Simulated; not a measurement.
# Ge_Si in SiC (F-43m), charge −1

How does the lattice of SiC (F-43m) respond to Ge_Si at charge −1, and which states lie at the filling edge? The model is a cell of 54 host atoms with 1 Si taken out and 1 Ge put in.

Calculated with an electronic-structure code; plane-wave PAW DFT, PBE; relaxation and single points of a defect supercell at fixed charge in a uniform background.

## 1. The starting structure

The cell holds 54 atoms: 26 Si, 27 C and 1 Ge. Cell: a = 9.290 Å, b = 9.290 Å, c = 9.290 Å, α = 60.0°, β = 60.0°, γ = 60.0°. It derives from SiC (space group F-43m). Nearest the centre at fractional (0.333, 0.667, 0.667): Ge35 at 0.00 Å, C18 at 1.90 Å, C36 at 1.90 Å, C30 at 1.90 Å, C34 at 1.90 Å, Si25 at 3.10 Å, Si47 at 3.10 Å, Si53 at 3.10 Å. The cell carries charge −1.

Coordinates:

```xyz
54
Lattice="0.0000 6.5691 6.5691 6.5691 0.0000 6.5691 6.5691 6.5691 0.0000" Properties=species:S:1:pos:R:3 pbc="T T T"
Si    0.0000    0.0000    0.0000
C     1.0948    1.0948    1.0948
Si    2.1897    2.1897    0.0000
C     3.2845    3.2845    1.0948
Si    4.3794    4.3794    0.0000
C     5.4742    5.4742    1.0948
Si    2.1897    0.0000    2.1897
C     3.2845    1.0948    3.2845
Si    4.3794    2.1897    2.1897
C     5.4742    3.2845    3.2845
Si    6.5691    4.3794    2.1897
C     7.6639    5.4742    3.2845
Si    4.3794    0.0000    4.3794
C     5.4742    1.0948    5.4742
Si    6.5691    2.1897    4.3794
C     7.6639    3.2845    5.4742
Si    8.7588    4.3794    4.3794
C     9.8536    5.4742    5.4742
Si    0.0000    2.1897    2.1897
C     1.0948    3.2845    3.2845
Si    2.1897    4.3794    2.1897
C     3.2845    5.4742    3.2845
Si    4.3794    6.5691    2.1897
C     5.4742    7.6639    3.2845
Si    2.1897    2.1897    4.3794
C     3.2845    3.2845    5.4742
Si    4.3794    4.3794    4.3794
C     5.4742    5.4742    5.4742
Si    6.5691    6.5691    4.3794
C     7.6639    7.6639    5.4742
Si    4.3794    2.1897    6.5691
C     5.4742    3.2845    7.6639
Si    6.5691    4.3794    6.5691
C     7.6639    5.4742    7.6639
Ge    8.7588    6.5691    6.5691
C     9.8536    7.6639    7.6639
Si    0.0000    4.3794    4.3794
C     1.0948    5.4742    5.4742
Si    2.1897    6.5691    4.3794
C     3.2845    7.6639    5.4742
Si    4.3794    8.7588    4.3794
C     5.4742    9.8536    5.4742
Si    2.1897    4.3794    6.5691
C     3.2845    5.4742    7.6639
Si    4.3794    6.5691    6.5691
C     5.4742    7.6639    7.6639
Si    6.5691    8.7588    6.5691
C     7.6639    9.8536    7.6639
Si    4.3794    4.3794    8.7588
C     5.4742    5.4742    9.8536
Si    6.5691    6.5691    8.7588
C     7.6639    7.6639    9.8536
Si    8.7588    8.7588    8.7588
C     9.8536    9.8536    9.8536
```

Known beforehand: the electronic dielectric constant, 7.06, and the static one, 10.43, computed on the host (DFPT, PBEsol, on the r2SCAN cell), and a cell off the functional's own equilibrium shifts the ionic part.

The cell's shortest repeat is 9.3 Å.

The total moment is held at 1 μB.

## 2. Relaxing the atoms, PBE

Random displacements of about 0.05 Å break the site symmetry at the start, so that the relaxation can reach a distorted minimum if there is one. Forces are taken at the zone centre alone. The cell holds 1 electron more than the neutral one, with a uniform background that keeps it neutral on the whole. The electron count is odd, so at least one spin is unpaired; this run locks the moment at 1 μB.

File qm1_M1.relax_smeared/input.yaml:

```yaml
crystal:
  lattice:
    - [0.0, 2.18969493, 2.18969493]
    - [2.18969493, 0.0, 2.18969493]
    - [2.18969493, 2.18969493, 0.0]
  atoms:
    - { symbol: Si, position: [0.0, 0.0, 0.0] }
    - { symbol: C, position: [0.25, 0.25, 0.25] }
  supercell: [3, 3, 3]
  defects: [{ substitution: { at: 34, symbol: Ge } }]
total_charge: -1
basis:
  ecutwfc: 420
  xc_grid: 2
hamiltonian:
  xc: pbe
  pseudopotentials: { kind: paw, paw: { folder: soft_1 } }
kpoints:
  mp_grid: { grid: [1, 1, 1] }
magnetization:
  spin_polarized: true
  initial_magnetization: 1
  spin_locking: { lock_magnetization: hard }
scf:
  occupations: { method: fermi_dirac, width: 0.01 }
  max_iter: 60
output:
  forces: true
  charged_corrections: { epsilon: 7.06, static_epsilon: 10.43 }
relax:
  f_tol: 0.01
  max_steps: 80
  random_displacement: { amplitude: 0.05, seed: 5043 }
checkpoint:
  write: "../qm1_M1.relax_smeared.run"
  compress: false
  write_wavefunctions: true
  write_every: 100000
```

On the command line:

```
$ dft run input.yaml --threads 4 --pin off --max-ram 7536MiB --backend cpu --events-out ev --progress --plain --runs-dir out
```

Numbers of over 12 decimals in the logs are rounded to 6 here.

Output:

```text
[... repeated set-up lines and file paths are left out, and long positions are rounded to six places ...]
Engine: dft, aarch64-unknown-linux-gnu
Pseudopotentials: kind: paw
Pseudopotential: Si, paw, valence charge 4, recommended cutoff 420 eV (normal), soft_1/Si.paw
Pseudopotential: C, paw, valence charge 4, recommended cutoff 420 eV (normal), soft_1/C.paw
Pseudopotential: Ge, paw, valence charge 14, recommended cutoff 420 eV (normal), soft_1/Ge.paw
Functional definition: PBE
  parameter kappa = 0.804
  parameter beta = 0.066725
  exchange = pbe_x(kappa = kappa, mu = beta*pi^2/3)
  correlation = pbe_c(beta = beta)
Crystal: 54 atoms, lattice volume = 566.950 Å³
Basis set: ecut = 420 eV, 11017 PW (Γ), exchange–correlation on 128×128×128 points (8 copies of the dense FFT grid, shifted against one another)
Bands: 168, of which v1, the nominal top of the filled ones, is band 114 counted from 1 (113 counted from 0)
Symmetry: 1 space group operations
k-points: 1
Non-local potential: Si, projectors of the file, l = 0: 2, l = 1: 2, l = 2: 1
Non-local potential: C, projectors of the file, l = 0: 2, l = 1: 2, l = 2: 1
Non-local potential: Ge, projectors of the file, l = 0: 2, l = 1: 2, l = 2: 3, l = 3: 1
PAW form: soft (Blöchl's): semilocal exchange-correlation on the pseudo side does not see the compensation charge
PAW one-centre angular grid: Si, 110 points (default); XC on 64 Gauss nodes
PAW one-centre angular grid: C, 110 points (default); XC on 64 Gauss nodes
PAW one-centre angular grid: Ge, 590 points (default); XC on 64 Gauss nodes
Initial density: superposition of atomic densities (chi_scale 0.1, normalization cell)
Starting moments: Σ|m| = 1 μB on 54 of 54 sites
Initial wavefunctions: pseudopotential atomic-orbital guess
Functional: x = pbe(κ = 0.804, μ = 0.219515), c = pbe(β = 0.066725)
SCF iter   1: F=—  HF=-27636.359489 eV  |F-HF|=—  |Δ(HF+E_count)|=         —  Δρ=7.73e-2 (↑7.59e-2 ↓7.73e-2)  dr2=1.66e2  dr2_m=1.26e-2  M=1.000 μB ∫|m|=1.001 μB  β_m=0.30  ethr=3.10e-3  ⟨swp⟩=6.0  Hψ=1542  notcnv=0  defer=37
preconditioner: auto → Resta (q_TF=auto, 2.342 Å⁻¹)  ε∞=4.4  [insulator: Δε(μ)=0.043 eV  Ē_g=12.541 eV  σ=0.010 eV  W_gap=0.79  n_scr=112 (ndim 8)  ℏωp=23.0 eV  f_vac=0.000  D(μ)=18.92/eV (n_scr^D=136)  ε∞_Penn≈4.4]
spin=Collinear: Resta preconditioning applied to the charge; magnetization (m = ρ↑ − ρ↓) channel mixes plain (no charge-response kernel on spin).
SCF iter   2: F=—  HF=-27599.239605 eV  |F-HF|=—  |Δ(HF+E_count)|=    3.71e1  Δρ=4.38e-2 (↑4.27e-2 ↓4.38e-2)  dr2=5.18e1  dr2_m=6.12e-3  M=1.000 μB ∫|m|=1.005 μB  β_m=0.48  ethr=3.10e-3  ⟨swp⟩=3.0  Hψ=647  notcnv=0  defer=86
SCF iter   3: F=—  HF=-27583.971378 eV  |F-HF|=—  |Δ(HF+E_count)|=    1.53e1  Δρ=1.20e-2 (↑1.18e-2 ↓1.20e-2)  dr2=2.06e0  dr2_m=1.24e-3  M=1.000 μB ∫|m|=1.064 μB  β_m=0.73  ethr=3.10e-3  ⟨swp⟩=3.0  Hψ=573  notcnv=0  defer=86
SCF iter   4: F=—  HF=-27583.821542 eV  |F-HF|=—  |Δ(HF+E_count)|=   1.50e-1  Δρ=1.65e-3 (↑1.65e-3 ↓1.62e-3)  dr2=4.81e-2  dr2_m=2.09e-4  M=1.000 μB ∫|m|=1.136 μB  β_m=0.72  ethr=9.07e-4  ⟨swp⟩=2.0  Hψ=409  notcnv=0  defer=86
SCF iter   5: F=—  HF=-27583.836700 eV  |F-HF|=—  |Δ(HF+E_count)|=   1.52e-2  Δρ=6.06e-4 (↑6.06e-4 ↓5.63e-4)  dr2=5.24e-3  dr2_m=9.81e-5  M=1.000 μB ∫|m|=1.153 μB  β_m=0.71  ethr=2.12e-5  ⟨swp⟩=2.5  Hψ=501  notcnv=0  defer=86
SCF iter   6: F=—  HF=-27583.839126 eV  |F-HF|=—  |Δ(HF+E_count)|=   2.43e-3  Δρ=3.13e-4 (↑3.13e-4 ↓2.55e-4)  dr2=1.17e-3  dr2_m=5.01e-5  M=1.000 μB ∫|m|=1.162 μB  β_m=0.81  ethr=2.31e-6  ⟨swp⟩=2.0  Hψ=500  notcnv=0  defer=86
SCF iter   7: F=—  HF=-27583.840645 eV  |F-HF|=—  |Δ(HF+E_count)|=   1.52e-3  Δρ=1.26e-4 (↑1.26e-4 ↓6.23e-5)  dr2=2.14e-4  dr2_m=1.59e-5  M=1.000 μB ∫|m|=1.169 μB  β_m=0.90  ethr=5.16e-7  ⟨swp⟩=2.0  Hψ=500  notcnv=0  defer=86
SCF iter   8: F=—  HF=-27583.840790 eV  |F-HF|=—  |Δ(HF+E_count)|=   1.46e-4  Δρ=6.59e-5 (↑6.59e-5 ↓2.73e-5)  dr2=6.69e-5  dr2_m=4.88e-6  M=1.000 μB ∫|m|=1.173 μB  β_m=0.95  ethr=9.44e-8  ⟨swp⟩=2.0  Hψ=471  notcnv=0  defer=86
SCF iter   9: F=—  HF=-27583.840811 eV  |F-HF|=—  |Δ(HF+E_count)|=   2.06e-5  Δρ=3.84e-5 (↑3.84e-5 ↓1.58e-5)  dr2=2.07e-5  dr2_m=1.59e-6  M=1.000 μB ∫|m|=1.175 μB  β_m=0.98  ethr=2.95e-8  ⟨swp⟩=2.5  Hψ=479  notcnv=0  defer=86
SCF iter  10: F=—  HF=-27583.840821 eV  |F-HF|=—  |Δ(HF+E_count)|=   9.75e-6  Δρ=2.50e-5 (↑2.50e-5 ↓9.47e-6)  dr2=9.62e-6  dr2_m=6.85e-7  M=1.000 μB ∫|m|=1.176 μB  β_m=0.99  ethr=9.10e-9  ⟨swp⟩=2.5  Hψ=514  notcnv=0  defer=86
SCF iter  11: F=—  HF=-27583.840825 eV  |F-HF|=—  |Δ(HF+E_count)|=   4.20e-6  Δρ=1.04e-5 (↑1.04e-5 ↓5.43e-6)  dr2=2.02e-6  dr2_m=1.00e-7  M=1.000 μB ∫|m|=1.176 μB  β_m=0.99  ethr=1.10e-9  ⟨swp⟩=3.5  Hψ=1202  notcnv=0
SCF iter  12: F=-27583.840825 eV  HF=-27583.840826 eV  |F-HF|=1.10e-7  |Δ(HF+E_count)|=   5.79e-7  Δρ=3.12e-6 (↑3.12e-6 ↓2.51e-6)  dr2=2.22e-7  dr2_m=4.33e-9  M=1.000 μB ∫|m|=1.176 μB  ethr=8.91e-10  ⟨swp⟩=4.0  Hψ=956  notcnv=0
SCF 1 converged in 12 iterations: F = -27583.840825 eV  dr2 = 2.22e-7
  greatest PAW one-centre occupation: 0.998 electrons in one spin orbital (limit 2), on the Ge atom at site 34 (counted from 0), in its partial waves of l = 2
relax step   1: F+E_penalty+E_count = -27583.84082544 eV  Δ(F+E_penalty+E_count) = +0.000e0 eV  max|allowed force component| = 2.318e0 eV/Å  Δτ_max = 0.0000 Å  (12 SCF iters, dr2 threshold 2.50e-6 eV, accepted)
[... the SCF cycles and remarks between the steps are left out from here to the last step ...]
relax step   2: F+E_penalty+E_count = -27585.19028521 eV  Δ(F+E_penalty+E_count) = -1.349e0 eV  max|allowed force component| = 1.181e0 eV/Å  Δτ_max = 0.0700 Å  (7 SCF iters, dr2 threshold 1.00e-4 eV, accepted)
relax step   3: F+E_penalty+E_count = -27585.65454361 eV  Δ(F+E_penalty+E_count) = -4.643e-1 eV  max|allowed force component| = 2.825e-1 eV/Å  Δτ_max = 0.0394 Å  (7 SCF iters, dr2 threshold 8.71e-5 eV, accepted)
relax step   4: F+E_penalty+E_count = -27585.66821205 eV  Δ(F+E_penalty+E_count) = -1.367e-2 eV  max|allowed force component| = 1.998e-1 eV/Å  Δτ_max = 0.0157 Å  (7 SCF iters, dr2 threshold 4.99e-6 eV, accepted)
relax step   5: F+E_penalty+E_count = -27585.68360185 eV  Δ(F+E_penalty+E_count) = -1.539e-2 eV  max|allowed force component| = 1.004e-1 eV/Å  Δτ_max = 0.0119 Å  (7 SCF iters, dr2 threshold 2.50e-6 eV, accepted)
relax step   6: F+E_penalty+E_count = -27585.68888456 eV  Δ(F+E_penalty+E_count) = -5.283e-3 eV  max|allowed force component| = 9.485e-2 eV/Å  Δτ_max = 0.0063 Å  (7 SCF iters, dr2 threshold 2.54e-6 eV, accepted)
[...]
relax step  13: F+E_penalty+E_count = -27585.70473346 eV  Δ(F+E_penalty+E_count) = +9.116e-4 eV  max|allowed force component| = 7.126e-2 eV/Å  Δτ_max = 0.0130 Å  (7 SCF iters, dr2 threshold 1.36e-6 eV, rejected (line search))
relax step  14: F+E_penalty+E_count = -27585.70746304 eV  Δ(F+E_penalty+E_count) = -1.818e-3 eV  max|allowed force component| = 1.789e-2 eV/Å  Δτ_max = 0.0063 Å  (8 SCF iters, accepted)
relax step  15: F+E_penalty+E_count = -27585.70708771 eV  Δ(F+E_penalty+E_count) = +3.753e-4 eV  max|allowed force component| = 8.410e-2 eV/Å  Δτ_max = 0.0060 Å  (7 SCF iters, rejected (line search))
relax step  16: F+E_penalty+E_count = -27585.70760670 eV  Δ(F+E_penalty+E_count) = -1.437e-4 eV  max|allowed force component| = 1.516e-2 eV/Å  Δτ_max = 0.0028 Å  (7 SCF iters, accepted)
relax step  17: F+E_penalty+E_count = -27585.69832848 eV  Δ(F+E_penalty+E_count) = +9.278e-3 eV  max|allowed force component| = 1.520e-1 eV/Å  Δτ_max = 0.0097 Å  (7 SCF iters, rejected (line search))
SCF iter   1: F=—  HF=-27585.707558 eV  |F-HF|=—  |Δ(HF+E_count)|=         —  Δρ=3.07e-4 (↑3.07e-4 ↓2.99e-4)  dr2=1.75e-3  dr2_m=1.90e-5  M=1.000 μB ∫|m|=1.204 μB  β_m=0.30  ethr=8.07e-6  ⟨swp⟩=7.5  Hψ=1122  notcnv=0  defer=73
SCF iter   2: F=—  HF=-27585.707368 eV  |F-HF|=—  |Δ(HF+E_count)|=   1.90e-4  Δρ=2.13e-4 (↑2.13e-4 ↓2.06e-4)  dr2=8.16e-4  dr2_m=1.22e-5  M=1.000 μB ∫|m|=1.204 μB  β_m=0.60  ethr=7.71e-7  ⟨swp⟩=2.0  Hψ=401  notcnv=0  defer=74
SCF iter   3: F=—  HF=-27585.707264 eV  |F-HF|=—  |Δ(HF+E_count)|=   1.04e-4  Δρ=4.62e-5 (↑4.62e-5 ↓4.17e-5)  dr2=3.55e-5  dr2_m=1.11e-6  M=1.000 μB ∫|m|=1.203 μB  β_m=0.70  ethr=3.59e-7  ⟨swp⟩=2.0  Hψ=435  notcnv=0  defer=74
SCF iter   4: F=—  HF=-27585.707689 eV  |F-HF|=—  |Δ(HF+E_count)|=   4.25e-4  Δρ=1.19e-5 (↑1.19e-5 ↓9.46e-6)  dr2=2.26e-6  dr2_m=9.34e-8  M=1.000 μB ∫|m|=1.203 μB  β_m=0.83  ethr=1.57e-8  ⟨swp⟩=2.0  Hψ=461  notcnv=0  defer=74
SCF iter   5: F=—  HF=-27585.707690 eV  |F-HF|=—  |Δ(HF+E_count)|=   9.16e-7  Δρ=3.56e-6 (↑3.56e-6 ↓3.36e-6)  dr2=2.88e-7  dr2_m=4.40e-9  M=1.000 μB ∫|m|=1.203 μB  β_m=0.82  ethr=9.96e-10  ⟨swp⟩=2.0  Hψ=477  notcnv=0  defer=74
iter 6 did not close the SCF: its close was put off for a magnetic moment that had not settled (scf_convergence_deferred on its scf_iter line)
SCF iter   6: F=-27585.707690 eV  HF=-27585.707690 eV  |F-HF|=1.75e-8  |Δ(HF+E_count)|=   9.72e-9  Δρ=1.21e-6 (↑1.21e-6 ↓1.11e-6)  dr2=2.78e-8  dr2_m=4.83e-10  M=1.000 μB ∫|m|=1.203 μB  β_m=0.80  ethr=4.41e-11  ⟨swp⟩=4.0  Hψ=961  notcnv=0
SCF iter   7: F=-27585.707690 eV  HF=-27585.707690 eV  |F-HF|=2.15e-9  |Δ(HF+E_count)|=  5.09e-10  Δρ=3.85e-7 (↑3.85e-7 ↓3.66e-7)  dr2=3.02e-9  dr2_m=6.00e-11  M=1.000 μB ∫|m|=1.203 μB  ethr=1.23e-11  ⟨swp⟩=2.0  Hψ=900  notcnv=0
SCF 18 converged in 7 iterations: F = -27585.707690 eV  dr2 = 3.02e-9
relax step  18: F+E_penalty+E_count = -27585.70769024 eV  Δ(F+E_penalty+E_count) = -8.354e-5 eV  max|allowed force component| = 4.421e-3 eV/Å  Δτ_max = 0.0008 Å  (7 SCF iters, accepted)
NSCF: frozen V_eff on 1 k-points
the band table was solved once a step of the walk had ended and its energy, with any forces and stress, was formed, with the checks that follow a solve (1628 applications of the Hamiltonian). They found nothing against the state; [...]
SCF converged after 7 iterations
Stability checked in part: among states of this total moment the steps that led to this state did not find it unstable. No probe was made; neither looks for a lower state of another moment (fixed_total_moment; see scf.lower_state_search)
Magnetization: 1.0000 μB (114.0000 up, 113.0000 down)
Absolute magnetization: 1.2070 μB (∫|ρ↑−ρ↓|, with the PAW one-centre terms)
Spin contamination: 0.0021 ħ² per cell (⟨S²⟩ above its minimum at these occupations)
Per-site moments (μB) at R_I (Å): [(0.00432229, 0.781193), (-0.00206162, 0.781946), (0.00245098, 0.782063), [... 51 left out ...]
Free energy (F): -27585.707690 eV
Harris-Foulkes:  -27585.707690 eV  (|F-HF|=2.15e-9)
Internal energy: -27585.707690 eV  (E = F + TS)
E sigma→0 (E₀):  -27585.707690 eV
Entropy (-TS):   -0.000000 eV (-0.000 meV/atom)
Fermi energy:    11.896642 (↑ 11.897063, ↓ 10.831694) eV
--- Per-component energies (eV) ---
  E_band       = 669.435619
  E_kinetic    = 3701.326527
  E_local      = -5349.398641  (includes V_loc(G=0)·N_el)
  E_nonlocal   = 1405.324928
  E_hartree    = 2213.869911
  E_xc         = -2872.749655
  E_vxc        = -2958.791103  (∫ρ·V_xc dr)
  E_paw        = -18025.613464  (= ΣΔE_a)
  E_vpaw       = -556.768367  (= ΣTr[D̂ρ^β])
  E_aug_tail   = 0.001369  (compensation charges beyond the density's cutoff)
  E_ewald      = -8658.468664
  E_smearing   = -0.000000  (= −TS)
  E_closure    = 0.000000  (closes the sum)
  E_deformation_potential = -17.918060  (in the stress; not in F)
  Σ components = -27585.707690   (vs F -27585.707690, Δ=0.00e0)
--- Forces (eV/Å), atoms counted from 1 ---
  atom   1  Si     0.00125765    -0.00019024    -0.00240649
  atom   2  C      0.00091301     0.00043038    -0.00023948
  [... 15 atoms left out ...]
  atom  18  C      0.00041947    -0.00073911     0.00013591
  [... 4 atoms left out ...]
  atom  23  Si     0.00101925    -0.00238396     0.00420741
  [... 1 atom left out ...]
  atom  25  Si     0.00130689     0.00332439    -0.00247364
  [... 4 atoms left out ...]
  atom  30  C     -0.00008910    -0.00147912     0.00217847
  atom  31  Si     0.00203132     0.00394019    -0.00305381
  [... 2 atoms left out ...]
  atom  34  C      0.00006614     0.00148024    -0.00070844
  atom  35  Ge    -0.00442139     0.00045099     0.00065040
  atom  36  C     -0.00041922    -0.00075717     0.00034608
  [... 10 atoms left out ...]
  atom  47  Si    -0.00180413    -0.00090336     0.00009201
  [... 5 atoms left out ...]
  atom  53  Si    -0.00082297    -0.00155308     0.00047431
  [... 1 atom left out ...]
  max |Σ_I F_I| component: 5.56e-6 eV/Å
--- Charged-cell corrections in eV (Makov–Payne, q = -1.000 e, ε = 10.430) ---
  F (periodic)     = -27585.707690  (uncorrected; the corrections below are reported, never added to it)
  E_corr1          = +0.240896  (monopole, q²α_M/2εL)
  F Makov-Payne    = -27585.466795  (F + E_corr1; no measured alignment; for a localised charge, not one spread in a band: unchecked)
  no potential alignment in this run, which stands beside a crystal: run the host's input off dft write-host-input, and read the two finished runs by dft place-levels (neither reads a slab, a wire or a sheet, whose cell leaves a vacuum)
--- Band table (eV) ---
  k-point 0 ↑: bands = ["-14.4403", "-14.4400", "-14.4389", "-14.3820", [... 160 left out ...] "17.1793", "18.1418", "18.4648", "18.4871"]
  k-point 0 ↓: bands = ["-14.4403", "-14.4399", "-14.4391", "-14.3819", [... 160 left out ...] "17.2414", "18.1814", "18.5639", "18.5707"]
--- Relaxed structure (18 steps of the walk, 12 accepted, 0 SCFs on fresh bases) ---
  F+E_penalty+E_count = -27585.70769024 eV   max|allowed force component| = 4.421e-3 eV/Å
  atoms:
    - { symbol: Si, position: [0.000556, -0.001144, -0.000532] }
    - { symbol: C, position: [0.083028, 0.082875, 0.083491] }
    [... 15 atoms left out ...]
    - { symbol: C, position: [0.073767, 0.752226, 0.752850] }
    [... 4 atoms left out ...]
    - { symbol: Si, position: [0.333424, -0.000240, 0.668564] }
    [... 1 atom left out ...]
    - { symbol: Si, position: [0.332288, 0.331040, 0.003783] }
    [... 4 atoms left out ...]
    - { symbol: C, position: [0.419075, 0.406972, 0.754274] }
    - { symbol: Si, position: [0.333429, 0.667938, 0.000381] }
    [... 2 atoms left out ...]
    - { symbol: C, position: [0.419073, 0.753645, 0.407602] }
    - { symbol: Ge, position: [0.333072, 0.666314, 0.666943] }
    - { symbol: C, position: [0.420564, 0.752224, 0.752853] }
    [... 10 atoms left out ...]
    - { symbol: Si, position: [0.666603, 0.330741, 0.667341] }
    [... 5 atoms left out ...]
    - { symbol: Si, position: [0.670396, 0.665330, 0.665964] }
    [... 1 atom left out ...]
```

Elapsed: 90 s, on 4 threads of Arm Neoverse V2, shared host; peak memory 0.94 GiB; 5.8 min of CPU time.

Relaxation path:

| step | energy less that of the first step (eV) | largest force component (eV/Å) |
| --- | --- | --- |
| 1 | 0.0000 | 2.3181 |
| 2 | -1.3495 | 1.1806 |
| 3 | -1.8137 | 0.2825 |
| 4 | -1.8274 | 0.1998 |
| 5 | -1.8428 | 0.1004 |
| 6 | -1.8481 | 0.0948 |
| 7 | -1.7539 | 0.6634 |
| 8 | -1.8553 | 0.0894 |
| 9 | -1.2119 | 1.4665 |
| 10 | -1.8600 | 0.0722 |
| 11 | -1.8427 | 0.2834 |
| 12 | -1.8648 | 0.0516 |
| 13 | -1.8639 | 0.0713 |
| 14 | -1.8666 | 0.0179 |
| 15 | -1.8663 | 0.0841 |
| 16 | -1.8668 | 0.0152 |
| 17 | -1.8575 | 0.1520 |
| 18 | -1.8669 | 0.0044 |

Relaxation steps 7, 9, 11, 13, 15, 17 were tried and not accepted.

The atoms that moved most (Å, from the sites as typed, ahead of the random displacement, the mean shift of all atoms taken out):

| atom | dx | dy | dz | length |
| --- | --- | --- | --- | --- |
| C36 | 0.034 | 0.044 | 0.044 | 0.071 |
| C18 | 0.034 | -0.044 | -0.044 | 0.071 |
| C30 | -0.035 | 0.044 | -0.044 | 0.071 |
| C34 | -0.035 | -0.044 | 0.044 | 0.071 |
| Si53 | -0.012 | 0.020 | 0.020 | 0.031 |
| Si17 | -0.012 | -0.020 | -0.020 | 0.031 |
| Si15 | 0.017 | 0.017 | -0.017 | 0.030 |
| Si11 | 0.017 | -0.017 | 0.017 | 0.030 |

The largest force component ends at 0.0044 eV/Å, within the tolerance of 0.01 eV/Å. The energy fell by 1.87 eV, counted from the randomly displaced start.

Neighbours of Ge35 at the end:

| atom | distance (Å) |
| --- | --- |
| C18 | 1.967 |
| C36 | 1.967 |
| C34 | 1.967 |
| C30 | 1.967 |
| Si13 | 3.107 |
| Si31 | 3.107 |
| Si23 | 3.107 |
| Si5 | 3.107 |
| Si29 | 3.108 |
| Si47 | 3.108 |
| Si33 | 3.108 |
| Si51 | 3.108 |
| Si25 | 3.122 |
| Si21 | 3.122 |
| Si17 | 3.125 |
| Si53 | 3.125 |

[end of part 1 of 2]

[Logs are printed without paths, hosts, clocks, repeated set-up lines and the standing remarks that a program may print on its own settings, such as how far it seeks lower states.]

[Hosts, paths, dates, database ids (printed as entryN), source tags and the programs' standing remarks are cut or masked in the printed files.]

[A defect's name tells the site on which it was built; relaxed atoms can leave that site.]

[For some hosts the program warned that the k-mesh of the response run may be too coarse for force constants and the static dielectric constant; such warnings are not shown here.]
